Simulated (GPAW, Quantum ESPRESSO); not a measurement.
# S K ELNES/XANES of BeS (F-43m) from DFT, part 4 of 4

Aim: the S K edge of BeS (F-43m) by two routes, a Lanczos recursion (XSpectra) and a sum over empty bands (GPAW), to see which features are robust.

Quantum ESPRESSO 7.5 and GPAW 26.7.0; core-hole supercells, plane-wave PAW LDA.

So far. Step 12 (Ground state of the crystal (GPAW)): The mesh shows a gap of 2.99 eV, so the hole is first treated in a charged cell, without the excited electron. Step 13 (Spectrum without a core hole, S atom 1 (GPAW)): Main maxima below 24 eV (height): 4.0 eV (1.42), 5.9 eV (1.96), 7.9 eV (1.64) and 14.0 eV (1.17). 

The database entry behind the starting cell differs from later determinations by our own check (0.1 to 0.3 % short, probably kX units), so it need not match the best structure at ambient conditions.

## 15. Spectrum with FCH, S atom 1 (GPAW)

Level of this step: X-ray absorption from dipole matrix elements to empty bands, plane-wave PAW LDA (GPAW).

The holes are 5.9 Å apart. The excited electron is left out and a uniform background balances the charge. After the field has converged, empty bands are computed with the density fixed and the dipole matrix elements are summed.

Input file xas.py:

```python
import numpy as np
from ase import Atoms
from ase.parallel import parprint, paropen
from gpaw import GPAW, PW, FermiDirac, Mixer, MixerDif, setup_paths
from gpaw.test import gen
setup_paths.insert(0, '.')
gen('S', name='fch1s', xcname='LDA', corehole=(1, 0, 1), write_xml=True)
from gpaw.mpi import world
world.barrier()

atoms = Atoms('S6Be6',
    cell=[[2.425, 4.85, 2.425],
     [2.425, -4.85, 2.425],
     [2.425, -2.425, -4.85]],
    scaled_positions=[[0.125, 0.375, 0],
     [0.79166667, 0.375, 0.33333333],
     [0.625, 0.875, 0],
     [0.45833333, 0.375, 0.66666667],
     [0.29166667, 0.875, 0.33333333],
     [0.95833333, 0.875, 0.66666667],
     [0, 0, 0],
     [0.66666667, 0, 0.33333333],
     [0.5, 0.5, 0],
     [0.33333333, 0, 0.66666667],
     [0.16666667, 0.5, 0.33333333],
     [0.83333333, 0.5, 0.66666667]],
    pbc=True)
atoms.calc = calc = GPAW(legacy_gpaw=True, mode=PW(500), xc='LDA', setups={0: 'fch1s'},
    kpts={'size': (4, 3, 4), 'gamma': True}, occupations=FermiDirac(0.02),
    charge=0, mixer=Mixer(0.1, 5, 50), maxiter=150,
    convergence={'density': 0.0001}, txt='scf.txt')
energy = atoms.get_potential_energy() + calc.get_reference_energy()
ef = calc.get_fermi_level()
out = dict(energy=energy, fermi=ef, forces=atoms.get_forces().tolist())
parprint(f'all-electron energy {energy:.4f} eV, Fermi level {ef:.4f} eV')
ev = np.array([[calc.get_eigenvalues(k, s) for k in range(len(calc.get_ibz_k_points()))] for s in range(calc.get_number_of_spins())])
out['homo'], out['lumo'], out['counts'] = ev[ev < ef].max(), ev[ev > ef].min(), sorted(set((ev < ef).sum((0, 2)).tolist()))
out['filled'] = (ev[:, 0] < ef).sum(1).tolist()

from ase.units import Ha
from gpaw.xas import dipole_matrix_elements
nb = int(calc.get_number_of_electrons() / 2) + 105
top, nb = nb, nb + 8 + nb // 12
nscf = calc.fixed_density(kpts={'size': (5, 4, 5), 'gamma': True}, nbands=nb,
    convergence={'bands': top, 'eigenstates': 1e-5}, maxiter=60, txt='nscf.txt')
cell = atoms.cell.array
ops = [cell.T @ U.T @ np.linalg.inv(cell.T) for U in nscf.wfs.kd.symmetry.op_scc]
filled = [24]  # bands filled in the ground state, by spin
E = np.arange(-6, 34, 0.1)
fwhm = np.interp(E, [4, 25], [0.9, 3.5])
Y, X, zero, highest = 0, 0, 1e9, 1e9
for spin in range(nscf.get_number_of_spins()):
    wfs = nscf.wfs
    A = dipole_matrix_elements(wfs.setups[0])
    eps = np.zeros((wfs.kd.nibzkpts, nb))
    d = np.zeros((3, A.shape[1], wfs.kd.nibzkpts, nb), complex)
    for kpt in wfs.kpt_u:
        if kpt.s == spin and 0 in kpt.P_ani:
            eps[kpt.k] = kpt.eps_n * Ha
            d[:, :, kpt.k] = (kpt.weight * wfs.nspins / 2) ** 0.5 * np.inner(A, kpt.P_ani[0])
    world.sum(eps)
    world.sum(d)
    T = np.einsum('amkn,bmkn->abkn', d, d.conj()).real
    T = sum(np.einsum('ai,ijkn,bj->abkn', R, T, R) for R in ops) / len(ops)
    empty = np.ones_like(eps, bool) & (np.arange(nb) >= filled[spin])
    zero, highest = min(zero, eps[empty].min()), min(highest, eps[:, top - 1].min())
    lines = [(eps, T, empty)] if spin == 0 else lines + [(eps, T, empty)]
for eps, T, empty in lines:
    f = np.einsum('aakn->akn', T).reshape(3, -1)
    x = eps.ravel() - zero
    w = np.interp(x, E, fwhm) / 2.35482
    g = np.exp(-0.5 * ((E[:, None] - x) / w) ** 2) / (w * (2 * np.pi) ** 0.5)
    Y = Y + (f * empty.ravel()) @ g.T
    X = X + (f * ~empty.ravel()) @ g.T
out.update(E=E.round(2).tolist(), xas=Y.tolist(), xes=X.tolist(), zero=zero, valid=highest - zero, nk=len(eps), nb=nb)
for i in range(0, len(E), 10):
    parprint(f'{E[i]:7.2f}', *(f'{v:10.3e}' for v in Y[:, i]))
import json
with paropen('out.json', 'w') as f:
    json.dump(out, f)
```

Run with:

```bash
$ OMP_NUM_THREADS=1 mpirun -n 4 gpaw python xas.py
```

Numbers of over 12 decimals in the logs are rounded to 6 here.

What it wrote:

```text
Input parameters:
  convergence: {density: 0.0001}
  kpts: {gamma: True,
         size: (4, 3, 4)}
  maxiter: 150
  mixer: {backend: pulay,
          beta: 0.1,
          method: separate,
          nmaxold: 5,
          weight: 50}
  mode: {ecut: 500.0,
         name: pw}
  occupations: {fixmagmom: False,
                name: fermi-dirac,
                width: 0.02}
  setups: {0: fch1s}

Initialize ...

[... PAW data sets ...]

Reference energy: -64821.604471  # eV

Spin-paired calculation

[... convergence settings ...]
Symmetries present (total): 2
  [... symmetry matrices ...]

48 k-points: 4 x 3 x 4 Monkhorst-Pack grid + [1/8,0.000000,1/8]
17 k-points in the irreducible part of the Brillouin zone
       k-points in crystal coordinates                weights
   0:     0.00000000    0.00000000    0.00000000          1/48
   1:     0.00000000    0.00000000    0.25000000          2/48
   2:     0.00000000    0.00000000    0.50000000          1/48
   3:     0.00000000    0.33333333    0.00000000          2/48
   4:     0.00000000    0.33333333    0.25000000          4/48
   5:     0.00000000    0.33333333    0.50000000          2/48
   6:     0.25000000   -0.33333333    0.00000000          4/48
   7:     0.25000000   -0.33333333    0.50000000          4/48
   8:     0.25000000    0.00000000    0.00000000          4/48
   9:     0.25000000    0.00000000    0.50000000          4/48
          ...
  16:     0.50000000    0.33333333    0.50000000          4/48

Wave functions: Plane wave expansion
  Cutoff energy: 500.000 eV
  Number of coefficients (min, max): 4319, 4377
  Pulay-stress correction: 0.000000 eV/Ang^3 (de/decut=0.000000)
  Using FFTW library
  Wavefunction extrapolation:
    Improved wavefunction reuse through dual PAW basis

Occupation numbers: Fermi-Dirac:
  width: 0.0200  # eV

Eigensolver
   Davidson(niter=2)

Densities:
  Coarse grid: 32*32*32 grid
  Fine grid: 64*64*64 grid
  Total Charge: 1.000000

Density mixing:
  Method: separate
  Backend: pulay
  Linear mixing parameter: 0.1
  old densities: 5
  Width of damping distribution: 1.1
  Damping of long wavelength oscillations: 50

[... Hamiltonian set-up ...]
Number of atoms: 12
Number of atomic orbitals: 48
Number of bands in calculation: 33
Number of valence electrons: 48
Bands to converge: occupied

... initialized

Initializing position-dependent things.

Density initialized from atomic densities
Creating initial wave functions:
  33 bands from LCAO basis set

               Be S
                   S
                 Be
         Be S        Be S
                S
              Be
               Be S

Atomic positions and initial magnetic moments

Positions:
   0 S      1.212500   -1.212500    1.212500    ( 0.0000,  0.0000,  0.0000)
   1 S      3.637500    1.212500    1.212500    ( 0.0000,  0.0000,  0.0000)
   2 S      3.637500   -1.212500    3.637500    ( 0.0000,  0.0000,  0.0000)
   3 S      3.637500   -1.212500   -1.212500    ( 0.0000,  0.0000,  0.0000)
   4 S      3.637500   -3.637500    1.212500    ( 0.0000,  0.0000,  0.0000)
   5 S      6.062500   -1.212500    1.212500    ( 0.0000,  0.0000,  0.0000)
   6 Be     0.000000    0.000000    0.000000    ( 0.0000,  0.0000,  0.0000)
   7 Be     2.425000    2.425000    0.000000    ( 0.0000,  0.0000,  0.0000)
   8 Be     2.425000    0.000000    2.425000    ( 0.0000,  0.0000,  0.0000)
   9 Be     2.425000   -0.000000   -2.425000    ( 0.0000,  0.0000,  0.0000)
  10 Be     2.425000   -2.425000    0.000000    ( 0.0000,  0.0000,  0.0000)
  11 Be     4.850000   -0.000000   -0.000000    ( 0.0000,  0.0000,  0.0000)

Unit cell:
           periodic     x           y           z      points  spacing
  1. axis:    yes    2.425000    4.850000    2.425000    32     0.1537
  2. axis:    yes    2.425000   -4.850000    2.425000    32     0.1750
  3. axis:    yes    2.425000   -2.425000   -4.850000    32     0.1608

  Lengths:   5.940013   5.940013   5.940013
  Angles:   80.405932 120.000000 109.471221

Effective grid spacing dv^(1/3) = 0.1735

iter:   1   -85.183545
iter:   2   -84.779264   -1.65  -0.94
iter:   3   -83.853149   -1.40  -0.98
iter:   4   -83.771761   -2.94  -1.40
iter:   5   -83.746427   -2.33  -1.40
iter:   6   -83.736728   -3.13  -1.97
iter:   7   -83.732765c  -3.35  -2.09
iter:   8   -83.727816c  -3.80  -2.40
iter:   9   -83.727203c  -4.18  -2.55
iter:  10   -83.727086c  -5.33  -3.14
iter:  11   -83.727106c  -5.75  -3.43
iter:  12   -83.727071c  -5.78  -3.44
iter:  13   -83.727071c  -7.32  -3.61
iter:  14   -83.727072c  -6.63  -3.66
iter:  15   -83.727070c  -7.28  -3.94
iter:  16   -83.727070c  -7.72c -4.06c

Converged after 16 iterations.

Dipole moment: (7.054900, -5.898029, 7.054900) |e|*Ang

Energy contributions relative to reference atoms: (reference = -64821.604471)

Kinetic:        +51.249051
Potential:      -65.633634
External:        +0.000000
XC:             -68.958955
Entropy (-ST):   -0.000000
Local:           -0.383530
SIC:             +0.000000
--------------------------
Free energy:    -83.727070
Extrapolated:   -83.727070

Showing only first 2 kpts
 Kpt  Band  Eigenvalues  Occupancy
  0    22      4.52100    2.00000
  0    23      4.53759    2.00000
  0    24      8.80073    0.00000
  0    25      9.29471    0.00000

  1    22      3.97457    2.00000
  1    23      4.40245    2.00000
  1    24      8.15962    0.00000
[...]
Fermi level: 5.76890

Gap: 2.861 eV
Transition (v -> c):
  (s=0, k=0, n=23, [0.00, 0.00, 0.00]) -> (s=0, k=2, n=24, [0.00, 0.00, 0.50])
Direct/indirect transitions are different
Direct gap: 3.099 eV
Transition at: (s=0, k=2, n=23, [0.00, 0.00, 0.50])

Forces in eV/Ang:
  0 S    -0.00419   -0.00224   -0.00419
  1 S    -0.04058    0.06428   -0.07286
  2 S     0.00723   -0.09912    0.00723
  3 S    -0.07286    0.06428   -0.04058
  4 S    -0.15136   -0.00145    0.25364
  5 S     0.25364   -0.00145   -0.15136
  6 Be   -0.74030    0.79714   -0.74030
  7 Be   -0.13627    0.08242   -0.09047
  8 Be    0.74016    0.52145    0.74016
  9 Be   -0.09047    0.08242   -0.13627
 10 Be    0.69882   -0.75367   -0.46387
 11 Be   -0.46387   -0.75367    0.69882
Scalar-relativistic atomic LDA calculation for S (Sulfur, Z=16)
Core hole in 1s state (1s occupation: 1.0)
450 radial gridpoints.
|------------------------------------------------|
|------------------------------------------------|
[... the atom generator's iteration count ...]

Energy contributions:
-------------------------
Kinetic:     +307.027779
XC:           -20.036781
Potential:   -593.463960
-------------------------
Total:       -306.472962

state      eigenvalue         ekin         rmax
-----------------------------------------------
1s^1.0 :   -94.587655   125.271961        0.063
2s^2.0 :    -9.346963    20.537295        0.374
2p^6.0 :    -7.528664    20.376522        0.303
3s^2.0 :    -1.141348     3.532854        1.290
3p^4.0 :    -0.722112     2.839097        1.384
-----------------------------------------------
(units: Bohr and Hartree)

Generating PAW setup
Kinetic energy of the core from tauc = 289.375410
Cutoffs:
rc(s)=1.840
rc(p)=1.850
rc(d)=1.700
rc(vbar)=1.720
rc(comp)=1.430
rc(nct)=1.850

Kinetic energy of the core states: 288.605682
Charge: 1.0
Core electrons: 9.0
Valence electrons: 6.0
Pseudo-core charge: 0.024693
Shape function alpha=4.890
Pseudo-electron charge 6.344591
state    eigenvalue         norm
--------------------------------
3s(2) :    -1.141348     1.235204
*s    :    -0.141348
3p(4) :    -0.722112     0.962372
*p    :     0.277888
*d    :     0.000000
--------------------------------

Diagonalizing with gridspacing h=0.050

state   all-electron     PAW
-------------------------------
3s:      -1.141348    -1.142157
3p:      -0.722112    -0.722797
*d:                   -0.153507
*f:                   -0.016109
-------------------------------
all-electron energy -64905.3315 eV, Fermi level 5.7689 eV
[...]
31.00  2.311e-06  2.258e-06  2.311e-06
  32.00  2.319e-06  2.277e-06  2.319e-06
  33.00  2.145e-06  2.127e-06  2.145e-06
```

The S K spectrum, S atom 1, full core hole (charged cell) (energy from the lowest empty level; intensity scaled to a mean of 1 over the first 20 eV):

| E (eV) | intensity |
| --- | --- |
| -2.0 | 0.00 |
| -1.5 | 0.00 |
| -1.0 | 0.00 |
| -0.5 | 0.00 |
| 0.0 | 0.02 |
| 0.5 | 0.08 |
| 1.0 | 0.21 |
| 1.5 | 0.49 |
| 2.0 | 1.01 |
| 2.5 | 1.61 |
| 3.0 | 1.93 |
| 3.5 | 2.10 |
| 4.0 | 2.00 |
| 4.5 | 1.67 |
| 5.0 | 1.55 |
| 5.5 | 1.54 |
| 6.0 | 1.37 |
| 6.5 | 1.26 |
| 7.0 | 1.22 |
| 7.5 | 1.13 |
| 8.0 | 1.02 |
| 8.5 | 1.00 |
| 9.0 | 1.01 |
| 9.5 | 1.01 |
| 10.0 | 0.98 |
| 10.5 | 0.93 |
| 11.0 | 0.88 |
| 11.5 | 0.85 |
| 12.0 | 0.85 |
| 12.5 | 0.92 |
| 13.0 | 1.02 |
| 13.5 | 1.08 |
| 14.0 | 1.06 |
| 14.5 | 0.98 |
| 15.0 | 0.87 |
| 15.5 | 0.78 |
| 16.0 | 0.73 |
| 16.5 | 0.71 |
| 17.0 | 0.69 |
| 17.5 | 0.67 |
| 18.0 | 0.64 |
| 18.5 | 0.60 |
| 19.0 | 0.57 |
| 19.5 | 0.54 |
| 20.0 | 0.52 |
| 20.5 | 0.52 |
| 21.0 | 0.52 |
| 21.5 | 0.53 |
| 22.0 | 0.54 |
| 22.5 | 0.56 |
| 23.0 | 0.57 |
| 23.5 | 0.59 |
| 24.0 | 0.60 |
| 24.5 | 0.61 |
| 25.0 | 0.63 |
| 25.5 | 0.63 |
| 26.0 | 0.64 |
| 26.5 | 0.63 |
| 27.0 | 0.61 |
| 27.5 | 0.59 |
| 28.0 | 0.59 |

Main maxima below 24 eV (height): 3.6 eV (2.10) and 13.6 eV (1.09). 

The hole costs E(hole) − E(ground) = 2467.91 eV, and the lowest empty level of the hole cell on the spectrum's mesh lies at 7.57 eV, which puts the zero at 2475.49 eV. With the free-atom term of -16.82 eV for this edge, the photon energy is 2458.67 eV.

## 16. Excitation energy, S atom 1 (GPAW)

With the excited electron kept in the cell the system stays neutral, and the energy difference is an excitation energy by itself. In a small cell that electron takes up a good share of the lowest empty band, or all of one, which shifts the value from the true onset.

Changed against the first core-hole run: core hole to XCH, with the smearing that suits a partly filled band.

Input file scf.py:

```python
import numpy as np
from ase import Atoms
from ase.parallel import parprint, paropen
from gpaw import GPAW, PW, FermiDirac, Mixer, MixerDif, setup_paths
from gpaw.test import gen
setup_paths.insert(0, '.')
gen('S', name='fch1s', xcname='LDA', corehole=(1, 0, 1), write_xml=True)
from gpaw.mpi import world
world.barrier()

atoms = Atoms('S6Be6',
    cell=[[2.425, 4.85, 2.425],
     [2.425, -4.85, 2.425],
     [2.425, -2.425, -4.85]],
    scaled_positions=[[0.125, 0.375, 0],
     [0.79166667, 0.375, 0.33333333],
     [0.625, 0.875, 0],
     [0.45833333, 0.375, 0.66666667],
     [0.29166667, 0.875, 0.33333333],
     [0.95833333, 0.875, 0.66666667],
     [0, 0, 0],
     [0.66666667, 0, 0.33333333],
     [0.5, 0.5, 0],
     [0.33333333, 0, 0.66666667],
     [0.16666667, 0.5, 0.33333333],
     [0.83333333, 0.5, 0.66666667]],
    pbc=True)
atoms.calc = calc = GPAW(legacy_gpaw=True, mode=PW(500), xc='LDA', setups={0: 'fch1s'},
    kpts={'size': (4, 3, 4), 'gamma': True}, occupations=FermiDirac(0.04),
    charge=-1, mixer=Mixer(0.1, 5, 50), maxiter=150,
    convergence={'density': 0.0001}, txt='scf.txt')
energy = atoms.get_potential_energy() + calc.get_reference_energy()
ef = calc.get_fermi_level()
out = dict(energy=energy, fermi=ef, forces=atoms.get_forces().tolist())
parprint(f'all-electron energy {energy:.4f} eV, Fermi level {ef:.4f} eV')
ev = np.array([[calc.get_eigenvalues(k, s) for k in range(len(calc.get_ibz_k_points()))] for s in range(calc.get_number_of_spins())])
out['homo'], out['lumo'], out['counts'] = ev[ev < ef].max(), ev[ev > ef].min(), sorted(set((ev < ef).sum((0, 2)).tolist()))
out['filled'] = (ev[:, 0] < ef).sum(1).tolist()
import json
with paropen('out.json', 'w') as f:
    json.dump(out, f)
```

Run with:

```bash
$ OMP_NUM_THREADS=1 mpirun -n 4 gpaw python scf.py
```

What it wrote:

```text
Input parameters:
  charge: -1
  convergence: {density: 0.0001}
  kpts: {gamma: True,
         size: (4, 3, 4)}
  maxiter: 150
  mixer: {backend: pulay,
          beta: 0.1,
          method: separate,
          nmaxold: 5,
          weight: 50}
  mode: {ecut: 500.0,
         name: pw}
  occupations: {fixmagmom: False,
                name: fermi-dirac,
                width: 0.04}
  setups: {0: fch1s}

Initialize ...

[...]
--------------------------------
3s(2) :    -1.141348     1.235204
*s    :    -0.141348
3p(4) :    -0.722112     0.962372
*p    :     0.277888
*d    :     0.000000
--------------------------------

Diagonalizing with gridspacing h=0.050

state   all-electron     PAW
-------------------------------
3s:      -1.141348    -1.142157
3p:      -0.722112    -0.722797
*d:                   -0.153507
*f:                   -0.016109
-------------------------------
all-electron energy -64897.2799 eV, Fermi level 8.2237 eV
[key lines of the parts left out:]
Converged after 17 iterations.
Dipole moment: (7.135042, -6.050384, 7.135042) |e|*Ang
Free energy:    -75.686189
Fermi level: 8.22371
```

The total-energy difference is 2475.97 eV. With the free-atom term of -16.82 eV for this edge, the photon energy is 2459.15 eV.

## 17. The two programs side by side

The line shapes differ (Lorentzian half width 0.4 eV up to 4 eV, rising linearly to 1.75 eV at 25 eV (not a setting of the program: the run's 0.4 eV curve was folded afterwards with a further Lorentzian above 4 eV), against Gaussian full width 0.9 eV up to 4 eV, rising linearly to 3.5 eV at 25 eV), so both get a further Gaussian of 1.5 eV full width before they are compared; the Lorentzian tails remain.

```csv
E (eV),XSpectra,GPAW
-2.00,0.07,0.00
-1.25,0.08,0.00
-0.50,0.12,0.02
0.25,0.20,0.09
1.00,0.39,0.33
1.75,0.77,0.83
2.50,1.27,1.46
3.25,1.68,1.87
4.00,1.80,1.88
4.75,1.68,1.67
5.50,1.52,1.49
6.25,1.37,1.34
7.00,1.25,1.21
7.75,1.15,1.10
8.50,1.08,1.02
9.25,1.04,1.00
10.00,1.00,0.97
10.75,0.96,0.91
11.50,0.92,0.88
12.25,0.92,0.91
13.00,0.95,0.99
13.75,0.97,1.03
14.50,0.92,0.96
15.25,0.84,0.84
16.00,0.78,0.75
16.75,0.73,0.70
17.50,0.70,0.67
18.25,0.66,0.62
19.00,0.63,0.57
19.75,0.60,0.54
20.50,0.59,0.52
21.25,0.58,0.53
22.00,0.58,0.54
22.75,0.59,0.56
23.50,0.60,0.59
24.25,0.61,0.61
25.00,0.62,0.62
25.75,0.63,0.63
26.50,0.63,0.62
27.25,0.62,0.60
28.00,0.62,0.59
```

```
                                                                          XSpectra        GPAW
                                                k mesh of the spectrum       5×4×5       5×4×5
                                                           cutoff (eV)         599         500
highest intensity below 16 eV after the common broadening, eV (height)  3.9 (1.80)  3.6 (1.92)
                                    zero, corrected photon energy (eV)      2459.0      2458.7
                                    core time, hole field and spectrum     7.6 min           –
```

## 18. What the core hole does

XSpectra's curves. Both curves are counted from their own zero, so only the shift of weight within the empty states shows.

| E (eV) | no hole | FCH |
| --- | --- | --- |
| -2.0 | 0.03 | 0.04 |
| -1.0 | 0.05 | 0.06 |
| 0.0 | 0.08 | 0.11 |
| 1.0 | 0.17 | 0.30 |
| 2.0 | 0.40 | 0.83 |
| 3.0 | 0.79 | 1.59 |
| 4.0 | 1.20 | 1.82 |
| 5.0 | 1.15 | 1.53 |
| 6.0 | 1.86 | 1.42 |
| 7.0 | 1.05 | 1.25 |
| 8.0 | 1.59 | 1.06 |
| 9.0 | 1.07 | 1.03 |
| 10.0 | 1.11 | 1.05 |
| 11.0 | 1.09 | 0.93 |
| 12.0 | 0.93 | 0.85 |
| 13.0 | 1.22 | 1.01 |
| 14.0 | 1.05 | 1.16 |
| 15.0 | 1.06 | 0.86 |
| 16.0 | 0.98 | 0.73 |
| 17.0 | 0.90 | 0.76 |
| 18.0 | 0.84 | 0.74 |
| 19.0 | 0.74 | 0.56 |
| 20.0 | 0.83 | 0.60 |
| 21.0 | 0.61 | 0.51 |
| 22.0 | 0.49 | 0.55 |
| 23.0 | 0.70 | 0.69 |
| 24.0 | 0.57 | 0.57 |
| 25.0 | 0.56 | 0.66 |
| 26.0 | 0.74 | 0.80 |
| 27.0 | 0.68 | 0.64 |
| 28.0 | 0.55 | 0.55 |
| 29.0 | 0.47 | 0.55 |
| 30.0 | 0.64 | 0.80 |
| 31.0 | 0.83 | 0.94 |
| 32.0 | 0.86 | 0.88 |

With each curve scaled to its own mean, the area from −2 to 6 eV with the hole is 7.1 against 4.9, and the centre of weight from −1 to 20 eV moves by -1.1 eV: the hole pulls the absorber's empty states down.

## 19. Outcome

| Property | Result |
| --- | --- |
| absorber and edge | S K, atom 1 of the ground-state input (counted from 1) |
| surroundings | 4 Be at 2.10 Å (tetrahedral, site symmetry -43m) |
| highest intensity below 16 eV (XSpectra, narrow line) | 3.7 eV above the zero, height 1.84 |
| photon energy of the zero, with the added terms | 2459.0 eV (raw 2475.8 eV; LDA puts this hole about 9 eV below PBE, itself good to a few eV) |

The two programs agree closely: 7 % r.m.s. remains over the first 14 eV after a relative shift of 0.2 eV, and their photon-energy zeros differ by 0.3 eV. In XSpectra the S K edge of atom 1, with 4 Be at 2.10 Å (tetrahedral, site symmetry -43m), has its highest intensity of the first 16 eV at 3.7 eV above the zero, near 2463 eV in photon energy (LDA puts this hole about 9 eV below PBE, itself good to a few eV), 1.8 times the mean level of the first 20 eV (Lorentzian half width 0.4 eV). In XSpectra: With each curve scaled to its own mean, the area from −2 to 6 eV with the hole is 7.1 against 4.9, and the centre of weight from −1 to 20 eV moves by -1.1 eV: the hole pulls the absorber's empty states down. In GPAW: With each curve scaled to its own mean, the area from −2 to 6 eV with the hole is 7.5 against 4.8, and the centre of weight from −1 to 20 eV moves by -1.4 eV: the hole pulls the absorber's empty states down. In XSpectra the neutral-cell energy lies +0.7 eV from the charged-cell zero, a gap made of the charged-cell error and of where the added electron settles. In GPAW the neutral-cell energy lies +0.5 eV from the charged-cell zero, a gap made of the charged-cell error and of where the added electron settles. The holes are only 5.9 Å apart, so the shape is probably not converged with cell size; no larger cell was run here. The structure is a published determination, not relaxed.

[Banner, clock and machine lines of the logs are left out without a mark of their own.]

[Logs are printed without paths, hosts, clocks, repeated set-up lines and the standing remarks that a program may print on its own settings, such as how far it seeks lower states.]

[Hosts, paths, dates, database ids (printed as entryN), source tags and the programs' standing remarks are cut or masked in the printed files.]

[Lists of maxima count a maximum above −3 eV only where it reaches 4 % of the highest in the window and stands out from its surroundings by 2 % of it (1.5 % where it reaches 55 %); shoulders and weaker maxima are passed over, and of the rest the first, up to two pre-edge ones and the few strongest are named.]
